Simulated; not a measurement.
## How TiS2 absorbs and reflects light

What colour and refractive index does TiS2 have at this level of theory? The cell comes from an older database entry, whose edges can differ from later determinations, mostly by under a per cent.

Calculated with an electronic-structure code; DFT, PBE, plane-wave PAW, default files, scalar-relativistic, independent-particle optical response without local fields.

The database entry behind the starting cell is an old determination (1949), so it need not match the best structure at ambient conditions.

## Step 1: Set-up

Symmetry: P-3m1, No. 164, trigonal system. Conventional cell: a = 3.412 Å, b = 3.412 Å, c = 5.695 Å, α = 90.00°, β = 90.00°, γ = 120.00°. Ti has 6 S at 2.43 Å nearest. S has 3 Ti at 2.43 Å nearest. Farther neighbours and most contacts between anions are not listed.

## Step 2: Ground state and bands

The self-consistent density comes first; it also tells whether there is a gap, which decides the occupations and the need for a Drude term.

This step: DFT, PBE, plane-wave PAW, default files, scalar-relativistic, ground state.

Input file input.yaml:

```yaml
crystal:
  lattice:
    - [3.412, 0.0, 0.0]
    - [-1.706, 2.9548786777, 0.0]
    - [0.0, 0.0, 5.695]
  atoms:
    - { symbol: Ti, position: [0.0, 0.0, 0.0] }
    - { symbol: S, position: [0.6666666667, 0.3333333333, 0.75] }
    - { symbol: S, position: [0.3333333333, 0.6666666667, 0.25] }
kpoints:
  mp_grid: { grid: [8, 8, 4] }
  band_path:
    path:
      - [[0.0, 0.0, 0.0], [0.5, 0.0, 0.0], [0.33333333, 0.33333333, 0.0], [0.0, 0.0, 0.0], [0.0, 0.0, 0.5], [0.5, 0.0, 0.5], [0.33333333, 0.33333333, 0.5], [0.0, 0.0, 0.5]]
      - [[0.5, 0.0, 0.5], [0.5, 0.0, 0.0]]
      - [[0.33333333, 0.33333333, 0.0], [0.33333333, 0.33333333, 0.5]]
    npoints: 5
scf:
  occupations: { method: fermi_dirac, width: 0.05 }
  n_extra_bands: 7
hamiltonian:
  xc: pbe
  pseudopotentials: { kind: paw }
output:
  forces: true
  stress: true
  populations: true
  write_bands: true
```

Launch:

```sh
> dft run input.yaml --threads 4 --pin off --max-ram 8192MiB --backend cpu --events-out ev --progress --plain --runs-dir out
```

Numbers of over 12 decimals in the logs are rounded to 6 here.

Log:

```text
scf.n_extra_bands = 7 over 12 filled bands (N_el = 24.0): the run solves 19 bands
Engine: dft, x86_64-unknown-linux-gnu
Pseudopotentials: kind: paw
Pseudopotential: Ti, paw, valence charge 12, recommended cutoff 420 eV (normal), Ti.paw
Pseudopotential: S, paw, valence charge 6, recommended cutoff 420 eV (normal), S.paw
Functional definition: PBE
  parameter kappa = 0.804
  parameter beta = 0.066725
  exchange = pbe_x(kappa = kappa, mu = beta*pi^2/3)
  correlation = pbe_c(beta = beta)
Crystal: 3 atoms, lattice volume = 57.417 Å³
Basis set: ecut = 420 eV, 1123 PW (Γ), exchange–correlation on 48×48×80 points (8 copies of the dense FFT grid, shifted against one another)
Bands: 19, of which v1, the nominal top of the filled ones, is band 12 counted from 1 (11 counted from 0)
Symmetry: 12 space group operations
Space group: P-3m1 (ITA 164), of the structure as read, at distance tolerance 3.9e-5 Å
k-points: 35 of 256
Non-local potential: Ti, projectors of the file, l = 0: 3, l = 1: 2, l = 2: 3, l = 3: 1
Non-local potential: S, projectors of the file, l = 0: 2, l = 1: 2, l = 2: 2
PAW form: soft (Blöchl's): semilocal exchange-correlation on the pseudo side does not see the compensation charge
PAW one-centre angular grid: Ti, 590 points (default); XC on 64 Gauss nodes
PAW one-centre angular grid: S, 110 points (default); XC on 64 Gauss nodes
Initial density: superposition of atomic densities (neutral atoms: chi_scale 0, normalization atom), corrected by the library's trained network
Initial wavefunctions: pseudopotential atomic-orbital guess
Functional: x = pbe(κ = 0.804, μ = 0.219515), c = pbe(β = 0.066725)
SCF iter   1: F=—  HF=-4307.663327 eV  |F-HF|=—  |Δ(HF+E_count)|=         —  Δρ=3.61e-3  dr2=1.34e-2  ethr=1.77e-3  ⟨swp⟩=5.2  Hψ=3523  notcnv=0
preconditioner: auto → Kerker (q_TF=auto, 2.359 Å⁻¹)  [metal: Δε(μ)=0.077 eV  Ē_g=8.929 eV  σ=0.050 eV  W_gap=0.37  n_scr=10 (ndim 8)  ℏωp=19.6 eV  f_vac=0.009  D(μ)=0.59/eV (n_scr^D=2)]
SCF iter   2: F=—  HF=-4307.662089 eV  |F-HF|=—  |Δ(HF+E_count)|=   1.24e-3  Δρ=1.97e-3  dr2=4.20e-3  ethr=5.59e-5  ⟨swp⟩=1.0  Hψ=945  notcnv=0  defer=5
SCF iter   3: F=—  HF=-4307.661905 eV  |F-HF|=—  |Δ(HF+E_count)|=   1.84e-4  Δρ=2.18e-4  dr2=1.00e-4  ethr=1.75e-5  ⟨swp⟩=1.0  Hψ=612  notcnv=0  defer=5
SCF iter   4: F=—  HF=-4307.661927 eV  |F-HF|=—  |Δ(HF+E_count)|=   2.16e-5  Δρ=6.37e-5  dr2=4.82e-6  ethr=4.17e-7  ⟨swp⟩=2.3  Hψ=820  notcnv=0  defer=5
SCF iter   5: F=—  HF=-4307.661927 eV  |F-HF|=—  |Δ(HF+E_count)|=   5.45e-7  Δρ=2.35e-5  dr2=8.53e-7  ethr=2.01e-8  ⟨swp⟩=2.5  Hψ=851  notcnv=0  defer=5
SCF iter   6: F=-4307.661928 eV  HF=-4307.661928 eV  |F-HF|=1.77e-8  |Δ(HF+E_count)|=   1.96e-7  Δρ=7.60e-6  dr2=4.93e-8  ethr=4.17e-10  ⟨swp⟩=6.6  Hψ=2984  notcnv=0
SCF 1 converged in 6 iterations: F = -4307.661928 eV  dr2 = 4.93e-8
  greatest PAW one-centre occupation: 0.999 electrons in one spin orbital (limit 2), on the Ti atom at site 0 (counted from 0), in its partial waves of l = 0
NSCF: frozen V_eff on 48 k-points
SCF converged after 6 iterations
Free energy (F): -4307.661928 eV
Harris-Foulkes:  -4307.661928 eV  (|F-HF|=1.77e-8)
Internal energy: -4307.655968 eV  (E = F + TS)
E sigma→0 (E₀):  -4307.658948 eV
Entropy (-TS):   -0.005960 eV (-1.987 meV/atom)
Fermi energy:    7.810357 eV
--- Per-component energies (eV) ---
  E_band       = -214.788735
  E_kinetic    = 485.015243
  E_local      = -1567.962265  (includes V_loc(G=0)·N_el)
  E_nonlocal   = 62.735111
  E_hartree    = 640.810677
  E_xc         = -292.376934
  E_vxc        = -297.716788  (∫ρ·V_xc dr)
  E_paw        = -2246.776466  (= ΣΔE_a)
  E_vpaw       = -178.484207  (= ΣTr[D̂ρ^β])
  E_aug_tail   = 0.000133  (compensation charges beyond the density's cutoff)
  E_ewald      = -1389.101467
  E_smearing   = -0.005960  (= −TS)
  E_closure    = -0.000000  (closes the sum)
  Σ components = -4307.661928   (vs F -4307.661928, Δ=0.00e0)
--- Forces (eV/Å), atoms counted from 1 ---
  atom   1  Ti    -0.00000000     0.00000000     0.00000000
  atom   2  S      0.00000000    -0.00000000     0.13252869
  atom   3  S     -0.00000000     0.00000000    -0.13252869
  max |Σ_I F_I| component: 3.94e-31 eV/Å
--- Stress (GPa, compression-positive) ---
        0.066829       0.000000       0.000000
        0.000000       0.066829      -0.000000
        0.000000      -0.000000       1.077573
  P = ⅓ Tr σ = 0.4037 GPa (4.037 kbar)
--- Band table (eV; the first three rows and the last of 35) ---
  k-point 0: bands = [... 8 lower, 5.0298, 7.7741, 7.8693, 7.8693, 8.2927, 8.2927, 8.7082, 11.2385, ... 3 higher]
  k-point 1: bands = [... 8 lower, 5.0518, 6.6216, 7.7789, 7.7789, 8.2845, 8.2845, 9.1312, 11.3871, ... 3 higher]
  k-point 2: bands = [... 8 lower, 5.0745, 5.3624, 7.6933, 7.6933, 8.2749, 8.2749, 9.2954, 11.5369, ... 3 higher]
  k-point 34: bands = [... 8 lower, 4.3591, 4.7961, 5.5312, 5.8084, 8.7707, 9.3424, 9.3522, 11.1020, ... 3 higher]
--- Löwdin populations: 3 sites ---
  site symbol       q [e]
     0     Ti     11.2189
     1      S      6.3141
     2      S      6.3141
  spilling = 0.006369 (of n_electrons = 24.000000)
```

It took 2.4 s on 4 threads of Intel Xeon at 2.50GHz (Skylake/Cascade Lake), shared host; peak memory 0.39 GiB; 6.8 s of CPU time.

Read-outs, printed or worked out from the files:

* free energy: -4307.6619 eV
* Fermi energy: 7.810 eV
* electrons: 24
* symmetry operations: 12
* pressure: 0.4037 GPa
* volume: 57.42 Å³
* gap on the path: 0 eV

There are states at the Fermi level within the smearing, so the occupations stay smeared and the carriers get a Drude term. The cell is left with a pressure of 0.4 GPa and forces up to 0.13 eV/Å, as it stands unrelaxed at this level.

Electronic bands along the path, in eV, zero at the Fermi level; # counts the bands kept:

```tsv
point	#5	#6	#7	#8	#9	#10	#11	#12
Γ	-2.78	-0.04	0.06	0.06	0.48	0.48	0.90	3.43
0.60 of the way	-3.39	-2.59	-1.41	-1.23	0.36	1.48	1.73	3.51
M	-2.91	-2.65	-2.64	-1.59	0.21	1.51	1.91	3.66
0.60 of the way	-3.21	-2.85	-2.65	-2.26	1.01	1.60	1.80	3.00
K	-4.10	-2.64	-2.64	-2.35	1.14	1.77	1.77	2.94
0.60 of the way	-2.80	-2.38	-1.58	-0.55	0.68	1.37	1.59	2.99
Γ	-2.78	-0.04	0.06	0.06	0.48	0.48	0.90	3.43
0.60 of the way	-2.75	-1.52	-0.06	-0.06	0.47	0.47	1.38	3.62
A	-2.74	-2.45	-0.12	-0.12	0.46	0.46	1.49	3.73
0.40 of the way	-2.64	-2.24	-1.40	-1.06	0.54	1.38	1.97	2.80
L	-2.82	-2.81	-1.26	-1.26	-0.06	1.50	1.88	3.33
0.60 of the way	-3.11	-2.98	-2.27	-1.80	0.75	1.57	1.64	3.16
H	-3.83	-3.03	-2.21	-2.21	1.16	1.46	1.46	3.62
0.60 of the way	-2.78	-2.16	-1.65	-1.31	0.84	1.21	2.04	2.87
A	-2.74	-2.45	-0.12	-0.12	0.46	0.46	1.49	3.73
jump to L	-2.82	-2.81	-1.26	-1.26	-0.06	1.50	1.88	3.33
0.40 of the way	-2.87	-2.77	-1.70	-1.37	0.08	1.51	1.89	3.49
M	-2.91	-2.65	-2.64	-1.59	0.21	1.51	1.91	3.66
jump to K	-4.10	-2.64	-2.64	-2.35	1.14	1.77	1.77	2.94
0.40 of the way	-4.17	-2.54	-2.48	-2.48	1.15	1.64	1.64	3.17
H	-3.83	-3.03	-2.21	-2.21	1.16	1.46	1.46	3.62
```

## Step 3: Spectrum

With the density converged, the vertical transitions are summed over the zone.

This step: DFT, PBE, plane-wave PAW, default files, scalar-relativistic, independent-particle optical response without local fields.

input.yaml, the sections that differ from step 2:

```yaml
kpoints:
  mp_grid: { grid: [11, 11, 6] }
scf:
  occupations: { method: fermi_dirac, width: 0.05 }
output:
  optics:
    e_range: [0, 14]
    de: 0.05
    sigma: 0.1
    drude_damping: 0.05
    nscf_kmesh: { grid: [12, 12, 5] }
    bands: { spectra_wanted_up_to: 14 }
# crystal, hamiltonian: as in step 2
```

Log:

```text
[...]
Crystal: 3 atoms, lattice volume = 57.417 Å³
Basis set: ecut = 420 eV, 1123 PW (Γ)
Bands: 16, of which v1, the nominal top of the filled ones, is band 12 counted from 1 (11 counted from 0)
[... 1 set-up line as in the run before ...]
[...]
k-points: 84 of 726
[...]
SCF iter   1: F=—  HF=-4307.668125 eV  |F-HF|=—  |Δ(HF+E_count)|=         —  Δρ=3.53e-3  dr2=1.25e-2  ethr=1.77e-3  ⟨swp⟩=5.1  Hψ=7315  notcnv=0
[...]
SCF iter  10: F=-4307.666760 eV  HF=-4307.666760 eV  |F-HF|=1.82e-12  |Δ(HF+E_count)|=  1.64e-11  Δρ=4.59e-8  dr2=1.67e-12  ethr=1.00e-12  ⟨swp⟩=2.0  Hψ=2691  notcnv=0
SCF 1 converged in 10 iterations: F = -4307.666760 eV  dr2 = 1.67e-12
[...]
NSCF: frozen V_eff on 81 k-points
output.optics: what the bands over the 36 summed would add to eps1, eps2 and the energy-loss function is held between a lower and an upper bound (6 Lanczos steps). eps1, eps2 and their loss function (loss_summed_bands) are given on every row as the summed bands alone make them. Along an axis, on a row where the two bounds hold the loss function to about 1 % of the greater of itself and 0.5 % of |1/eps|, its cell (loss_completed) is given, with the completed eps1 and eps2 that it is formed of (a cell that is left empty reads nan in the table and null in the record). The two bounds hold it so along every axis on all 280 rows up to 14.000 eV. [rest of the remark cut]
SCF converged after 10 iterations
Free energy (F): -4307.666760 eV
[...]
Internal energy: -4307.662750 eV  (E = F + TS)
E sigma→0 (E₀):  -4307.664755 eV
Entropy (-TS):   -0.004010 eV (-1.337 meV/atom)
Fermi energy:    7.796615 eV
[...]
--- Band table (eV; the first three rows and the last of 84) ---
  k-point 0: bands = [... 8 lower, 5.0298, 7.7737, 7.8695, 7.8695, 8.2926, 8.2926, 8.7087, 11.2384]
  k-point 1: bands = [... 8 lower, 5.0407, 7.1466, 7.8236, 7.8236, 8.2888, 8.2888, 8.9883, 11.3127]
  k-point 2: bands = [... 8 lower, 5.0631, 6.0762, 7.7358, 7.7358, 8.2798, 8.2798, 9.2265, 11.4617]
  k-point 83: bands = [... 8 lower, 4.2092, 4.7877, 5.5472, 5.7296, 8.8554, 9.2974, 9.3320, 11.1842]
```

Wall time 2.4 min (4 threads); peak memory 1 GiB; 9.2 min of CPU time.

This step gave:

* main peak of the optical conductivity above 1 eV, first axis: 9.962 eV
* centre of weight of the strongest loss peak in the window: 7.196 eV
* Drude plasma energy, first axis: 1.200 eV
* bands summed: 36
* spectra valid up to: 21.29 eV
* program's estimate of the k-sum error in Im epsilon: 0.05 %
* electrons in the f-sum: 17.31

The Im ε by photon energy; read off at these points:

```tsv
photon energy (eV)	E ∥ x or y	E ∥ z
0.500	5.95	0.454
0.750	14.5	3.93
1.000	14.8	9.21
1.250	18.4	12.5
1.300	20.7	12.6
1.500	30.0	10.6
1.550	30.3	9.98
1.750	30.1	7.85
2.000	16.9	5.95
2.250	8.05	4.73
2.500	5.62	3.93
2.750	5.88	3.53
3.000	8.11	3.88
3.250	9.34	4.74
3.500	10.8	7.52
3.750	12.0	11.2
4.000	10.8	12.4
4.100	10.9	13.0
4.250	11.9	12.3
4.350	12.2	11.1
4.500	11.6	10.4
4.750	10.6	11.1
5.000	8.14	9.60
5.250	6.50	8.13
5.500	5.60	6.17
5.750	4.84	6.13
6.000	5.16	5.73
6.250	4.05	4.80
6.500	2.78	3.88
6.750	2.19	4.50
7.000	1.29	2.76
7.250	1.17	2.40
7.500	1.55	3.21
7.750	1.50	2.76
8.000	1.88	3.49
8.250	2.27	3.53
8.500	2.72	4.01
8.750	3.26	4.79
9.000	4.31	6.77
9.250	4.65	5.80
9.500	5.11	5.13
9.750	5.58	5.74
9.950	5.67	5.08
10.000	5.64	4.83
10.250	4.59	3.85
10.500	3.94	3.54
10.750	3.68	3.29
11.000	4.41	4.95
11.250	3.97	4.49
11.500	3.85	4.72
11.750	3.80	3.57
12.000	3.28	3.35
12.250	3.39	3.69
12.500	2.94	3.18
12.750	2.50	2.74
13.000	2.53	2.41
13.250	2.43	2.40
13.500	2.48	2.43
13.750	2.50	2.13
14.000	1.92	1.69
```

Table of Re ε by photon energy:

```tsv
photon energy (eV)	E ∥ x or y	E ∥ z
0.5	27.4	12.6
1.0	22.1	16.4
1.5	16.6	6.93
2.0	-8.04	5.45
2.5	1.68	6.60
3.0	6.31	8.99
3.5	5.87	12.4
4.0	2.48	7.54
4.5	-0.0823	3.26
5.0	-3.09	-0.0636
5.5	-2.59	-1.18
6.0	-2.17	-0.589
6.5	-2.25	-0.217
7.0	-0.825	-0.379
7.5	0.888	1.38
8.0	2.11	2.26
8.5	2.77	2.94
9.0	2.79	2.17
9.5	1.92	0.532
10.0	0.0584	-1.07
10.5	-0.510	-0.395
11.0	-0.335	0.446
11.5	-0.793	-1.47
12.0	-1.26	-1.19
12.5	-1.65	-1.94
13.0	-1.19	-1.63
13.5	-1.33	-1.59
14.0	-1.78	-1.93
```

The reflectivity at normal incidence has structure finer than the step of the table below, so its rows give means over 0.5 eV, whole bins alone (the curve runs from 0.3 to 14 eV). Peaks (eV: height): E ∥ x or y 1.95: 62.8, 4.85: 49.2, 6.45: 47.9, 10.15: 34.2; E ∥ z 1.25: 41.1, 4.80: 41.8, 6.85: 31.9, 9.95: 36.2, 11.60: 39.9.

The reflectivity at normal incidence by photon energy; means over each step:

```tsv
photon energy (eV)	E ∥ x or y (%)	E ∥ z (%)
1.0	47.8	40.3
1.5	54.8	36.9
2.0	58.5	27.5
2.5	31.1	24.2
3.0	32.0	27.7
3.5	37.6	35.3
4.0	40.5	40.1
4.5	45.4	39.8
5.0	48.7	41.6
5.5	44.6	37.6
6.0	42.5	35.1
6.5	45.7	29.6
7.0	32.1	24.3
7.5	8.96	16.3
8.0	9.61	17.2
8.5	14.3	20.1
9.0	20.8	29.7
9.5	25.6	30.8
10.0	32.2	35.2
10.5	30.5	28.6
11.0	29.9	28.1
11.5	32.7	36.9
12.0	35.0	36.0
12.5	38.6	41.3
13.0	36.2	41.8
13.5	37.2	42.5
```

The loss function −Im 1/ε at q → 0 has structure finer than the step of the table below, so its rows give means over 0.5 eV, whole bins alone (the curve runs from 0.3 to 14 eV). Peaks (eV: height): E ∥ x or y 7.15: 0.895, 13.25: 0.337; E ∥ z 1.95: 0.0914, 7.10: 0.429, 10.70: 0.306, 13.20: 0.300.

The loss function −Im 1/ε at q → 0 by energy loss; means over each step:

```tsv
energy loss (eV)	E ∥ x or y	E ∥ z
1.0	0.0203	0.0260
1.5	0.0257	0.0652
2.0	0.0567	0.0886
2.5	0.138	0.0659
3.0	0.0770	0.0411
3.5	0.0724	0.0394
4.0	0.0829	0.0608
4.5	0.0845	0.0846
5.0	0.106	0.104
5.5	0.155	0.153
6.0	0.174	0.175
6.5	0.229	0.237
7.0	0.584	0.330
7.5	0.508	0.269
8.0	0.259	0.209
8.5	0.188	0.169
9.0	0.166	0.142
9.5	0.172	0.185
10.0	0.183	0.201
10.5	0.249	0.281
11.0	0.239	0.225
11.5	0.249	0.208
12.0	0.264	0.256
12.5	0.271	0.237
13.0	0.326	0.282
13.5	0.317	0.284
```

Values under 1 per cm are given as 1. Table of absorption coefficient by photon energy:

```tsv
photon energy (eV)	E ∥ x or y (1/cm)	E ∥ z (1/cm)
0.500	28636	3246
1.000	1.5e5	1.1e5
1.500	4.5e5	2.6e5
2.000	7.4e5	2.3e5
2.500	3.7e5	1.9e5
3.000	4.3e5	1.9e5
3.500	6.4e5	3.6e5
4.000	8.4e5	7.6e5
4.500	1.1e6	8.9e5
5.000	1.2e6	1.1e6
5.500	1.2e6	1.1e6
6.000	1.2e6	1.1e6
6.500	1.1e6	9.4e5
7.000	7.7e5	8.9e5
7.500	5.1e5	7.8e5
8.000	4.8e5	7.9e5
8.500	6.4e5	8.7e5
9.000	9.9e5	1.4e6
9.500	1.3e6	1.5e6
10.000	1.7e6	1.8e6
10.500	1.6e6	1.5e6
11.000	1.7e6	1.7e6
11.500	1.8e6	2.1e6
12.000	1.9e6	1.9e6
12.500	2.0e6	2.1e6
13.000	1.9e6	2.0e6
13.500	2.0e6	2.1e6
14.000	2.1e6	2.1e6
```

From ε follow the optical constants at some laser and lamp lines:

```tsv
wavelength (nm)	n xy	k xy	R (%) xy	1/α xy	n z	k z	R (%) z	1/α z
1550	5.02	1.445	47.6	85 nm	4.27	0.610	39.3	202 nm
1064	5.08	1.578	48.5	54 nm	4.01	1.437	41.0	59 nm
800	4.84	3.133	55.9	20 nm	3.03	1.648	36.1	39 nm
532	1.71	2.024	40.2	21 nm	2.62	0.851	24.2	50 nm
405	2.90	1.448	33.0	22 nm	3.12	0.646	28.2	50 nm
248	1.68	2.429	48.7	8.1 nm	2.18	2.198	41.6	9.0 nm
193	0.89	1.798	47.8	8.5 nm	1.35	1.519	31.1	10 nm
```

A polished face would reflect 40 % of daylight and look orange (CIE x = 0.370, y = 0.363 under D65).

## Step 4: Results

```yaml
gap_on_the_path: 0 eV
main_peak_of_the_optical_conductivity_above_1_ev_first_axis: 9.96 eV
drude_plasma_energy_first_axis: 1.20 eV
centre_of_weight_of_the_strongest_loss_peak_in_the_window_first_axis: 7.20 eV
```

In words: At this level (PBE, independent particles) TiS2 is a semimetal or has a tiny gap, with few carriers whose number hangs on mesh and smearing, and a Drude plasma energy of 1.2 eV along x, 1.2 eV along y and 0.9 eV along z; it reflects 47 % at 550 nm for E ∥ x. Along x the bare Drude plasma energy is 1.2 eV; Re ε first rises through zero at 0.24 eV, far lower, because interband transitions screen the carriers. Im ε is 6.3 there, so the loss peak at that energy is weak. The strongest loss structure up to 14 eV has its centre of weight at 7.2 eV; a free-electron gas of the 17.3 electrons in the f-sum would put its plasmon at 20.4 eV. A polished face would reflect 40 % of daylight and look orange (CIE x = 0.370, y = 0.363 under D65). In the base run ε includes the program's bounded estimate of what the bands above those summed add. The carriers' damping of 0.05 eV is typed, not computed; at 0.8 eV the carriers give 1 % of Im ε along the first axis; the rest comes from the sum over bands, which at low energy also holds close bands and the noise of the mesh. The run has no spin polarisation; magnetic order or correlation, untested here, could change the spectrum. Bands touch or overlap by little at this level, so the carriers are few and their weight hangs on smearing, mesh and functional. The Fermi-Dirac width of 0.05 eV acts as an electron temperature of 580 K in the carriers' term.

[Logs are printed without paths, hosts, clocks, repeated set-up lines and the standing remarks that a program may print on its own settings, such as how far it seeks lower states.]

[Hosts, paths, dates, database ids (printed as entryN), source tags and the programs' standing remarks are cut or masked in the printed files.]
